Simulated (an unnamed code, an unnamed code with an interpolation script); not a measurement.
**Settings in Wannier-interpolated G0W0: BiOBr (P4/nmm)**

Wanted: errors and cost of interpolated bands of BiOBr (P4/nmm) under coarser or faulty settings.

Program: the unnamed code. Level of theory: maximally localised Wannier functions, LDA, plane waves, PAW; PAW set soft_1. Results are calculated unless marked as measured.

The database entry behind the starting cell differs from later determinations by our own check (0.1 to 0.3 % short, probably kX units), so it need not match the best structure at ambient conditions.

## 1. The structure

The structure is tetragonal, space group P4/nmm (No. 129). The conventional cell has a = 3.916 Å, b = 3.916 Å, c = 8.077 Å, α = 90.00°, β = 90.00°, γ = 90.00°. Bi has 4 O at 2.32 Å and 4 Br at 3.18 Å nearest. Nearest to Br lie 4 Bi at 3.18 Å. O has 4 Bi at 2.32 Å nearest. Farther neighbours and most contacts between anions are not listed.

The cell and positions come from the Crystallography Open Database and are kept as given unless a step says otherwise. Spin-orbit coupling is left out unless a step names it.

## 2. Wannier model on 8×8×4

Localised functions give a small Hamiltonian that interpolates between mesh points at no cost.

input.yaml reads:

```yaml
crystal:
  lattice:
    - [3.916, 0.0, 0.0]
    - [0.0, 3.916, 0.0]
    - [0.0, 0.0, 8.077]
  atoms:
    - { symbol: Bi, position: [0.0, 0.5, 0.154] }
    - { symbol: Bi, position: [0.5, 0.0, 0.846] }
    - { symbol: Br, position: [0.0, 0.5, 0.653] }
    - { symbol: Br, position: [0.5, 0.0, 0.347] }
    - { symbol: O, position: [0.0, 0.0, 0.0] }
    - { symbol: O, position: [0.5, 0.5, 0.0] }
kpoints:
  mp_grid: { grid: [4, 4, 2] }
hamiltonian:
  xc: lda
  pseudopotentials: { kind: paw, paw: { folder: soft_1 }, xc_functional: pbe }
scf:
  occupations: { method: fixed }
  n_extra_bands: 65
output:
  wannier:
    kmesh: [8, 8, 4]
    projections:
      - { species: Bi, l: p, shell: 6 }
      - { species: Br, l: p, shell: 4 }
      - { species: O, l: p, shell: 2 }
    minimise: true
    write_hr: true
    seedname: w
    conv_tol: 1.0e-06
    max_iter: 20000
    stability_check: false
    disentanglement:
      window: [1.93, 15.36]
      frozen_window: [1.93, 12.36]
      conv_tol: 1.0e-08
```

The run is started by

```console
$ dft run input.yaml --threads 3 --pin off --max-ram 92160MiB --backend cuda --events-out ev --progress --plain --runs-dir out --devices 1 --max-vram 13GiB
```

Numbers of over 12 decimals in the logs are rounded to 6 here.

The program printed:

```text
scf.n_extra_bands = 65 over 28 filled bands (N_el = 56.0): the run solves 93 bands
GPUs: using 1 of 1 available (devices: 1).
Engine: dft, x86_64-unknown-linux-gnu
Pseudopotentials: kind: paw
Pseudopotential: Bi, paw, valence charge 15, recommended cutoff 420 eV (normal), soft_1/Bi.paw
Pseudopotential: Br, paw, valence charge 7, recommended cutoff 420 eV (normal), soft_1/Br.paw
Pseudopotential: O, paw, valence charge 6, recommended cutoff 420 eV (normal), soft_1/O.paw
Functional definition: SPW92
  exchange = slater_x
  correlation = pw_c
device memory: the entry about to start is reckoned to put 3.1 GiB on a device that reports 38.8 GiB free (of which the cap on the GPU budget leaves the run 13.0 GiB)
GPU FFT provider: cuFFT
GPU libraries: cuBLAS 13.8.2, cuFFT 12.4.0, cuSOLVER 12.3.4
Crystal: 6 atoms, lattice volume = 123.861 Å³
Basis set: ecut = 420 eV, 2419 PW (Γ)
Bands: 93, of which v1, the nominal top of the filled ones, is band 28 counted from 1 (27 counted from 0)
Symmetry: 16 space group operations
Space group: P4/nmm (ITA 129), of the structure as read, at distance tolerance 5.0e-5 Å
k-points: 12 of 32
Non-local potential: Bi, projectors of the file, l = 0: 2, l = 1: 2, l = 2: 2, l = 3: 1
Non-local potential: Br, projectors of the file, l = 0: 2, l = 1: 2, l = 2: 2
Non-local potential: O, projectors of the file, l = 0: 2, l = 1: 2, l = 2: 1
PAW form: soft (Blöchl's): semilocal exchange-correlation on the pseudo side does not see the compensation charge
PAW frozen core: Bi, regenerated for the run's functional, and the local potential with it (the file was generated under x = pbe(κ = 0.804, μ = 0.219515), c = pbe(β = 0.066725))
PAW frozen core: Br, regenerated for the run's functional, and the local potential with it (the file was generated under x = pbe(κ = 0.804, μ = 0.219515), c = pbe(β = 0.066725))
PAW frozen core: O, regenerated for the run's functional, and the local potential with it (the file was generated under x = pbe(κ = 0.804, μ = 0.219515), c = pbe(β = 0.066725))
PAW one-centre angular grid: Bi, 590 points (default); XC on 64 Gauss nodes
PAW one-centre angular grid: Br, 110 points (default); XC on 64 Gauss nodes
PAW one-centre angular grid: O, 110 points (default); XC on 64 Gauss nodes
Initial density: superposition of atomic densities (chi_scale 0.1, normalization cell, long waves kept (reshape's long-wave potential 0.03 eV rms))
Initial wavefunctions: pseudopotential atomic-orbital guess
GPU buffer pool allocated for 39366 grid points (all kernels)
GPU transforms: local potential and band sums: pruned to the plane-wave sphere, on 27×27×54
Functional: x = slater, c = lda
[...]
SCF iter   4: F=—  HF=-30675.893108 eV  |F-HF|=—  |Δ(HF+E_count)|=   3.92e-2  Δρ=3.20e-3  dr2=1.17e-2  ethr=3.99e-4  ⟨swp⟩=1.8  Hψ=1299  notcnv=0  defer=756
SCF iter   5: F=—  HF=-30675.893225 eV  |F-HF|=—  |Δ(HF+E_count)|=   1.17e-4  Δρ=7.19e-4  dr2=5.47e-4  ethr=2.09e-5  ⟨swp⟩=2.2  Hψ=581  notcnv=0  defer=756
SCF iter   6: F=—  HF=-30675.893127 eV  |F-HF|=—  |Δ(HF+E_count)|=   9.74e-5  Δρ=1.57e-4  dr2=1.62e-5  ethr=9.77e-7  ⟨swp⟩=2.0  Hψ=560  notcnv=0  defer=751
SCF iter   7: F=—  HF=-30675.893349 eV  |F-HF|=—  |Δ(HF+E_count)|=   2.22e-4  Δρ=4.04e-5  dr2=1.10e-6  ethr=2.89e-8  ⟨swp⟩=2.6  Hψ=753  notcnv=0  defer=712
SCF iter   8: F=-30675.893350 eV  HF=-30675.893350 eV  |F-HF|=2.16e-9  |Δ(HF+E_count)|=   7.74e-7  Δρ=3.05e-6  dr2=1.28e-8  ethr=1.79e-10  ⟨swp⟩=11.6  Hψ=8665  notcnv=0
SCF 1 converged in 8 iterations: F = -30675.893350 eV  dr2 = 1.28e-8
[...]
device memory: the entry about to start is reckoned to put 3.8 GiB (of the 3.9 GiB reckoned in all, the device holds 0.1 GiB already) on a device that reports 32.5 GiB free (of which the cap on the GPU budget leaves the run 13.0 GiB)
NSCF: frozen V_eff on 12 k-points
[...]
device memory: the entry about to start is reckoned to put 3.0 GiB on a device that reports 32.6 GiB free (of which the cap on the GPU budget leaves the run 13.0 GiB)
NSCF: frozen V_eff on 49 k-points
the Wannier pass solved 49 of the 256 points of its mesh, and has the states at the others by symmetry: states obtained by the crystal's operations at points that were solved too leave a residual of 3.55e-13 eV (read by the count's bands and the next), within 6.67e-6 eV
SCF converged after 8 iterations
Free energy (F): -30675.893350 eV
Harris-Foulkes:  -30675.893350 eV  (|F-HF|=2.16e-9)
Internal energy: -30675.893350 eV  (E = F + TS)
E sigma→0 (E₀):  -30675.893350 eV
Fermi energy:    7.196492 eV
--- Per-component energies (eV) ---
  E_band       = -238.147071
  E_kinetic    = 1103.048415
  E_local      = -5001.918108  (includes V_loc(G=0)·N_el)
  E_nonlocal   = 1043.314973
  E_hartree    = 1985.397093
  E_xc         = -835.588790
  E_vxc        = -667.695660  (∫ρ·V_xc dr)
  E_paw        = -25454.316140  (= ΣΔE_a)
  E_vpaw       = -685.691343  (= ΣTr[D̂ρ^β])
  E_aug_tail   = 0.001984  (compensation charges beyond the density's cutoff)
  E_ewald      = -3516.430001
  E_core_change = 0.597223  (= ΣΔE_core)
  E_smearing   = -0.000000  (= −TS)
  E_closure    = -0.000000  (closes the sum)
  Σ components = -30675.893350   (vs F -30675.893350, Δ=0.00e0)
--- Band table (eV; the first three rows and the last of 12) ---
  k-point 0: bands = [... 24 lower, 6.2605, 6.5296, 6.5296, 6.5944, 9.5494, 10.4608, 12.1385, 12.1385, ... 61 higher]
  k-point 1: bands = [... 24 lower, 6.3241, 6.8448, 6.8448, 7.1466, 9.3605, 9.6429, 11.9629, 11.9629, ... 61 higher]
  k-point 2: bands = [... 24 lower, 6.6848, 6.7330, 6.9761, 7.1564, 11.1001, 11.3614, 11.4260, 11.9063, ... 61 higher]
  k-point 11: bands = [... 24 lower, 6.1738, 6.1738, 6.2520, 6.2520, 11.2480, 11.2480, 12.5137, 12.5137, ... 61 higher]
Wannier search: line search 1 of at most 20000: gauge-dependent spread (as the search counts it) 1.6104035 Å², largest recent change 1.7e-1 Å² against conv_tol 1.0e-6 Å², 0 stops escaped
```

It took 12 s on 1 × NVIDIA H100 80GB HBM3 (shared by 6 runs) with 3 threads of AMD EPYC 7R13 (Zen 3), shared host; peak memory 1.2 GiB.

In the SCF lines HF is the Harris–Foulkes energy and dr2 the Hartree energy of the density residual, in eV; the loop may stop once dr2 is under the threshold and the program's other checks hold. Hψ counts applications of the Hamiltonian.

Numbers from this step:

| Quantity | Value |
| --- | --- |
| gauge-invariant spread | 33.87 Å² |
| diagonal spread | 0.1058 Å² |
| off-diagonal spread | 1.329 Å² |
| total spread | 35.31 Å² |
| least projectability | 0.4867 |
| localisation steps | 34 |
| disentanglement steps | 20 |
| r.m.s. interpolation error | 5.07e-4 eV |
| r.m.s. error near the gap | 6.10e-4 eV |

Near the gap the model misses directly solved bands by 0.6 meV r.m.s. and by 8 meV at most in the window tested. This tests the starting bands, not the corrections carried with them.

## 3. Wannier model on 4×4×2

Edit input.yaml of step 2 so:

```diff
@@ -22,3 +22,3 @@
   wannier:
-    kmesh: [8, 8, 4]
+    kmesh: [4, 4, 2]
     projections:
```

The program printed:

```text
[...]
GPUs: using 1 of 1 available (devices: 1).
[...]
GPU FFT provider: cuFFT
GPU libraries: cuBLAS 13.8.2, cuFFT 12.4.0, cuSOLVER 12.3.4
Crystal: 6 atoms, lattice volume = 123.861 Å³
Basis set: ecut = 420 eV, 2419 PW (Γ)
Bands: 93, of which v1, the nominal top of the filled ones, is band 28 counted from 1 (27 counted from 0)
Symmetry: 16 space group operations
[...]
k-points: 12 of 32
[...]
GPU buffer pool allocated for 39366 grid points (all kernels)
[...]
SCF iter   1: F=—  HF=-30676.110503 eV  |F-HF|=—  |Δ(HF+E_count)|=         —  Δρ=3.13e-2  dr2=9.89e-1  ethr=3.10e-3  ⟨swp⟩=4.2  Hψ=3892  notcnv=0  defer=726
[...]
SCF iter   8: F=-30675.893350 eV  HF=-30675.893350 eV  |F-HF|=2.16e-9  |Δ(HF+E_count)|=   7.74e-7  Δρ=3.05e-6  dr2=1.28e-8  ethr=1.79e-10  ⟨swp⟩=11.6  Hψ=8665  notcnv=0
SCF 1 converged in 8 iterations: F = -30675.893350 eV  dr2 = 1.28e-8
[...]
NSCF: frozen V_eff on 12 k-points
[...]
SCF converged after 8 iterations
Free energy (F): -30675.893350 eV
[...]
Internal energy: -30675.893350 eV  (E = F + TS)
E sigma→0 (E₀):  -30675.893350 eV
Fermi energy:    7.196492 eV
[...]
--- Band table (eV; the first three rows and the last of 12) ---
  k-point 0: bands = [... 24 lower, 6.2605, 6.5296, 6.5296, 6.5944, 9.5494, 10.4608, 12.1385, 12.1385, ... 61 higher]
  k-point 1: bands = [... 24 lower, 6.3241, 6.8448, 6.8448, 7.1466, 9.3605, 9.6429, 11.9629, 11.9629, ... 61 higher]
  k-point 2: bands = [... 24 lower, 6.6848, 6.7330, 6.9761, 7.1564, 11.1001, 11.3614, 11.4260, 11.9063, ... 61 higher]
  k-point 11: bands = [... 24 lower, 6.1738, 6.1738, 6.2520, 6.2520, 11.2480, 11.2480, 12.5137, 12.5137, ... 61 higher]
[...]
```

Elapsed: 5.8 s, on 1 × NVIDIA H100 80GB HBM3 (shared by 6 runs) with 3 threads; peak memory 0.98 GiB.

This step gave:

```yaml
gauge_invariant_spread: 31.08 Å²
diagonal_spread: 0.1061 Å²
off_diagonal_spread: 1.430 Å²
total_spread: 32.62 Å²
least_projectability: 0.4867
localisation_steps: 17
disentanglement_steps: 3
r_m_s_interpolation_error: 0.008277 eV
r_m_s_error_near_the_gap: 0.009525 eV
```

Near the gap the model misses directly solved bands by 9.5 meV r.m.s. and by 74 meV at most in the window tested. This tests the starting bands, not the corrections carried with them.

Frozen up to 5.04 eV; above it the model need not follow the bands. The electronic bands at the labelled points (eV, zero at the valence-band top; v1 is the highest filled band, c1 the lowest empty one):

| point | v4 | v3 | v2 | v1 | c1 | c2 | c3 | c4 |
| --- | --- | --- | --- | --- | --- | --- | --- | --- |
| Γ | -1.06 | -0.79 | -0.79 | -0.72 | 2.23 | 3.15 | 4.82 | 4.82 |
| halfway | -0.63 | -0.58 | -0.34 | -0.16 | 3.78 | 4.05 | 4.11 | 4.59 |
| X | -0.54 | -0.54 | -0.16 | -0.16 | 4.22 | 4.22 | 4.76 | 4.76 |
| halfway | -0.97 | -0.97 | -0.97 | -0.97 | 3.91 | 3.91 | 4.83 | 4.83 |
| M | -1.06 | -1.06 | -0.79 | -0.79 | 3.24 | 3.24 | 4.97 | 4.97 |
| halfway | -0.88 | -0.52 | -0.39 | -0.36 | 3.35 | 4.37 | 4.74 | 4.78 |
| Γ | -1.06 | -0.79 | -0.79 | -0.72 | 2.23 | 3.15 | 4.82 | 4.82 |
| halfway | -1.09 | -0.60 | -0.60 | -0.46 | 2.11 | 2.80 | 4.73 | 4.73 |
| Z | -0.99 | -0.47 | -0.47 | -0.17 | 2.04 | 2.33 | 4.65 | 4.65 |
| halfway | -0.93 | -0.52 | -0.42 | -0.26 | 3.58 | 3.83 | 4.66 | 4.70 |
| R | -0.55 | -0.55 | -0.12 | -0.12 | 4.04 | 4.04 | 4.81 | 4.81 |
| halfway | -1.09 | -1.09 | -0.51 | -0.51 | 3.53 | 3.53 | 5.27 | 5.27 |
| A | -1.14 | -1.14 | -1.06 | -1.06 | 3.93 | 3.93 | 5.20 | 5.20 |
| halfway | -1.17 | -1.05 | -0.36 | -0.29 | 3.00 | 4.22 | 4.96 | 5.13 |
| Z | -0.99 | -0.47 | -0.47 | -0.17 | 2.04 | 2.33 | 4.65 | 4.65 |
| jump to X | -0.54 | -0.54 | -0.16 | -0.16 | 4.22 | 4.22 | 4.76 | 4.76 |
| halfway | -0.55 | -0.55 | -0.14 | -0.14 | 4.13 | 4.13 | 4.78 | 4.78 |
| R | -0.55 | -0.55 | -0.12 | -0.12 | 4.04 | 4.04 | 4.81 | 4.81 |
| jump to M | -1.06 | -1.06 | -0.79 | -0.79 | 3.24 | 3.24 | 4.97 | 4.97 |
| halfway | -1.06 | -1.06 | -0.96 | -0.96 | 3.55 | 3.55 | 5.09 | 5.09 |
| A | -1.14 | -1.14 | -1.06 | -1.06 | 3.93 | 3.93 | 5.20 | 5.20 |

The same for Kohn-Sham, solved directly:

| point | v4 | v3 | v2 | v1 | c1 | c2 | c3 | c4 |
| --- | --- | --- | --- | --- | --- | --- | --- | --- |
| Γ | -1.06 | -0.79 | -0.79 | -0.72 | 2.23 | 3.15 | 4.82 | 4.82 |
| X | -0.54 | -0.54 | -0.16 | -0.16 | 4.22 | 4.22 | 4.76 | 4.76 |
| M | -1.06 | -1.06 | -0.79 | -0.79 | 3.24 | 3.24 | 4.97 | 4.97 |
| Γ | -1.06 | -0.79 | -0.79 | -0.72 | 2.23 | 3.15 | 4.82 | 4.82 |
| Z | -0.99 | -0.47 | -0.47 | -0.17 | 2.04 | 2.33 | 4.65 | 4.65 |
| R | -0.55 | -0.55 | -0.12 | -0.12 | 4.04 | 4.04 | 4.81 | 4.81 |
| A | -1.14 | -1.14 | -1.06 | -1.06 | 3.93 | 3.93 | 5.20 | 5.20 |
| Z | -0.99 | -0.47 | -0.47 | -0.17 | 2.04 | 2.33 | 4.65 | 4.65 |
| X | -0.54 | -0.54 | -0.16 | -0.16 | 4.22 | 4.22 | 4.76 | 4.76 |
| R | -0.55 | -0.55 | -0.12 | -0.12 | 4.04 | 4.04 | 4.81 | 4.81 |
| M | -1.06 | -1.06 | -0.79 | -0.79 | 3.24 | 3.24 | 4.97 | 4.97 |
| A | -1.14 | -1.14 | -1.06 | -1.06 | 3.93 | 3.93 | 5.20 | 5.20 |

## 4. A faulty Wannier input

Edit input.yaml of step 3 so:

```diff
@@ -35,3 +35,3 @@
       window: [1.93, 15.36]
-      frozen_window: [1.93, 12.36]
+      frozen_window: [1.93, 14.86]
       conv_tol: 1.0e-08
```

The program printed:

```text
scf.n_extra_bands = 65 over 28 filled bands (N_el = 56.0): the run solves 93 bands
GPUs: using 1 of 1 available (devices: 1).
Engine: dft, x86_64-unknown-linux-gnu
Pseudopotentials: kind: paw
Pseudopotential: Bi, paw, valence charge 15, recommended cutoff 420 eV (normal), soft_1/Bi.paw
Pseudopotential: Br, paw, valence charge 7, recommended cutoff 420 eV (normal), soft_1/Br.paw
Pseudopotential: O, paw, valence charge 6, recommended cutoff 420 eV (normal), soft_1/O.paw
Functional definition: SPW92
  exchange = slater_x
  correlation = pw_c
device memory: the entry about to start is reckoned to put 3.1 GiB on a device that reports 44.3 GiB free (of which the cap on the GPU budget leaves the run 13.0 GiB)
GPU FFT provider: cuFFT
GPU libraries: cuBLAS 13.8.2, cuFFT 12.4.0, cuSOLVER 12.3.4
Crystal: 6 atoms, lattice volume = 123.861 Å³
Basis set: ecut = 420 eV, 2419 PW (Γ)
Bands: 93, of which v1, the nominal top of the filled ones, is band 28 counted from 1 (27 counted from 0)
Symmetry: 16 space group operations
Space group: P4/nmm (ITA 129), of the structure as read, at distance tolerance 5.0e-5 Å
k-points: 12 of 32
Non-local potential: Bi, projectors of the file, l = 0: 2, l = 1: 2, l = 2: 2, l = 3: 1
Non-local potential: Br, projectors of the file, l = 0: 2, l = 1: 2, l = 2: 2
Non-local potential: O, projectors of the file, l = 0: 2, l = 1: 2, l = 2: 1
PAW form: soft (Blöchl's): semilocal exchange-correlation on the pseudo side does not see the compensation charge
[...]
NSCF: frozen V_eff on 15 k-points
the Wannier pass solved 15 of the 32 points of its mesh, and has the states at the others by symmetry: states obtained by the crystal's operations at points that were solved too leave a residual of 4.07e-13 eV (read by the count's bands and the next), within 1.67e-5 eV
SCF converged after 8 iterations
Free energy (F): -30675.893350 eV
Harris-Foulkes:  -30675.893350 eV  (|F-HF|=2.16e-9)
Internal energy: -30675.893350 eV  (E = F + TS)
E sigma→0 (E₀):  -30675.893350 eV
Fermi energy:    7.196492 eV
--- Per-component energies (eV) ---
  E_band       = -238.147071
  E_kinetic    = 1103.048415
  E_local      = -5001.918108  (includes V_loc(G=0)·N_el)
  E_nonlocal   = 1043.314973
  E_hartree    = 1985.397093
  E_xc         = -835.588790
  E_vxc        = -667.695660  (∫ρ·V_xc dr)
  E_paw        = -25454.316140  (= ΣΔE_a)
  E_vpaw       = -685.691343  (= ΣTr[D̂ρ^β])
  E_aug_tail   = 0.001984  (compensation charges beyond the density's cutoff)
  E_ewald      = -3516.430001
  E_core_change = 0.597223  (= ΣΔE_core)
  E_smearing   = -0.000000  (= −TS)
  E_closure    = -0.000000  (closes the sum)
  Σ components = -30675.893350   (vs F -30675.893350, Δ=0.00e0)
--- Band table (eV; the first three rows and the last of 12) ---
  k-point 0: bands = [... 24 lower, 6.2605, 6.5296, 6.5296, 6.5944, 9.5494, 10.4608, 12.1385, 12.1385, ... 61 higher]
  k-point 1: bands = [... 24 lower, 6.3241, 6.8448, 6.8448, 7.1466, 9.3605, 9.6429, 11.9629, 11.9629, ... 61 higher]
  k-point 2: bands = [... 24 lower, 6.6848, 6.7330, 6.9761, 7.1564, 11.1001, 11.3614, 11.4260, 11.9063, ... 61 higher]
  k-point 11: bands = [... 24 lower, 6.1738, 6.1738, 6.2520, 6.2520, 11.2480, 11.2480, 12.5137, 12.5137, ... 61 higher]
WARN: one of the run's output files is refused, and neither it nor the files that depend on it are written in full: <dir> frozen window holds 19 > num_wann = 18 bands at ik = 0 (ik counts from 0, the k-points of the .win, .mmn and .eig files from 1)
```

The job ended after 5.6 s (1 × NVIDIA H100 80GB HBM3 (shared by 6 runs) with 3 threads; peak memory 0.96 GiB).

The run ended with an error after its SCF cycle had converged; no result of it is taken.

The fault put into this input: a frozen window with more states than functions.

[end of part 1 of 2]

[Paths, hosts, dates, memory and timing lines, banners, echoed tables and standing remarks are left out of the program output.]

[Logs are printed without paths, hosts, clocks, repeated set-up lines and the standing remarks that a program may print on its own settings, such as how far it seeks lower states.]

[Runs of the session that timed out or met a known fault of the program may be left out.]

[Hosts, paths, dates, database ids (printed as entryN), source tags and the programs' standing remarks are cut or masked in the printed files.]
